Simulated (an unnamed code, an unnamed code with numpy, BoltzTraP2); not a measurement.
# MgTe: hole mobility, acoustic against temperature, fitted and tested on a withheld row

System: MgTe, 2 Mg and 2 Te in the cell, space group P6_3mc. Cell as run: a = 4.540, b = 4.540, c = 7.388 Å, angles 90.0, 90.0, 120.0°, 4 atoms. From the study “What limits the mobility in MgTe”.

Method: DFT PBE+D3(BJ), scalar-relativistic, plane waves, PAW (unnamed code). Settings shared by all rows: cutoff 420 eV. The relaxation-time mobilities include in-scattering, computed again from the inputs after a first pass without it. The continuum model cannot tell whether a carrier traps itself on a few atoms, as holes do in many halides and oxides. Two models stand side by side: the polaron model dresses the carrier and counts polar modes alone, while the relaxation-time model keeps the bare mass and adds acoustic and impurity scattering, so their mobilities need not agree. Hellwarth's formula also reads low where kT is well under the phonon energy, by about 3kT/2ħω. These are closed-form models on parabolic, isotropic bands, good for trends.

Models at n = N_ionised = 1e16 cm^-3; no intervalley or optical deformation scattering.

Computed values, one withheld:

```csv
temperature (K),"hole mobility, acoustic (cm²/Vs)"
100,759.0
150,413.0
200,268.0
300,146.0
400,94.9
500,?
700,41.0
```

What hole mobility, acoustic should the row at temperature = 500 K hold? Fit a suitable law to the other rows.

**Law.** Phonon-limited mobilities often follow a power of the temperature over a limited range, a straight line of ln μ against ln T. Only rows from 200 K up are used. In symbols, ln μ = c0 + c1 ln T, with hole mobility, acoustic in cm²/Vs.

**Fit.** Least squares on 4 rows: the means are 5.88617 for ln T and 4.71025 for ln μ; the sums about the means are Sxx = 0.832076 and Sxy = -1.2469. So c1 = Sxy/Sxx = -1.4985 and c0 = 4.71025 − c1 × 5.88617 = 13.531.

```csv
temperature (K),ln T,ln μ,computed,fit,computed − fit
200,5.2983,5.5910,268.0,268.14,-0.14
300,5.7038,4.9836,146.0,146.04,-0.04
400,5.9915,4.5528,94.9,94.89,0.01
700,6.5511,3.7136,41.0,41.02,-0.02
```

The exponent is c1 = -1.5, so μ goes as T^-1.5 over this range. This recovers the T^(−3/2) law that the deformation-potential formula has built in.

**Prediction.** At temperature = 500 K, ln T = 6.2146, the fit gives ln μ = 4.2184, so the law predicts 67.93 cm²/Vs. The computed value is 67.9 cm²/Vs, within one unit of its last digit of the prediction. The row lies between fitted rows, so this is an interpolation.

Wall times in the study that this comes from, which may hold more runs than are used here (MgTe, 4 atoms), all on 2 threads of Intel Xeon 6975P-C (Granite Rapids), shared host:

| program | run | level | k-mesh | cutoff | dense mesh | runs | wall time |
| --- | --- | --- | --- | --- | --- | --- | --- |
| unnamed code | SCF | PBE+D3(BJ) | 6×6×4 | 420 eV | – | 1 | 1.6 s |
| unnamed code | cell relaxation | PBE+D3(BJ) | 6×6×4 | 420 eV | – | 2 | 4 to 10 s each |
| unnamed code | SCF, dense-mesh levels and bands, from a saved state | PBE+D3(BJ) | 6×6×4 | 420 eV | 18×18×8 | 1 | 18 s |
| unnamed code | SCF and states at listed k-points, from a saved state | PBE+D3(BJ) | 6×6×4 | 420 eV | – | 3 | 3.3 to 17 s each |
| BoltzTraP2 | BoltzTraP2 interpolation and integration | PBE+D3(BJ) | – | – | 18×18×8 | 1 | 4.4 s |
| unnamed code | relaxation of atoms and states at listed k-points | PBE+D3(BJ) | 6×6×4 | 420 eV | – | 6 | 4.1 to 15 s each |
| unnamed code | DFPT phonons | PBE+D3(BJ) | 6×6×4 | 420 eV | – | 1 | 66 s |
| unnamed code | SCF | PBE+D3(BJ), spin-orbit | 6×6×4 | 420 eV | – | 2 | 9.7 to 13 s each |
| unnamed code | SCF, dense-mesh levels and bands, from a saved state | PBE+D3(BJ), spin-orbit | 6×6×4 | 420 eV | 18×18×8 | 1 | 1.9 min |
| unnamed code | SCF and states at listed k-points, from a saved state | PBE+D3(BJ), spin-orbit | 6×6×4 | 420 eV | – | 3 | 19 s to 1.9 min each |
| BoltzTraP2 | BoltzTraP2 interpolation and integration | PBE+D3(BJ), spin-orbit | – | – | 18×18×8 | 1 | 3.3 s |

[Launcher and loader lines and one remark on files are left out of these logs.]

[Logs are printed without paths, hosts, clocks, repeated set-up lines and the standing remarks that a program may print on its own settings, such as how far it seeks lower states.]

[Hosts, paths, dates, database ids (printed as entryN), source tags and the programs' standing remarks are cut or masked in the printed files.]
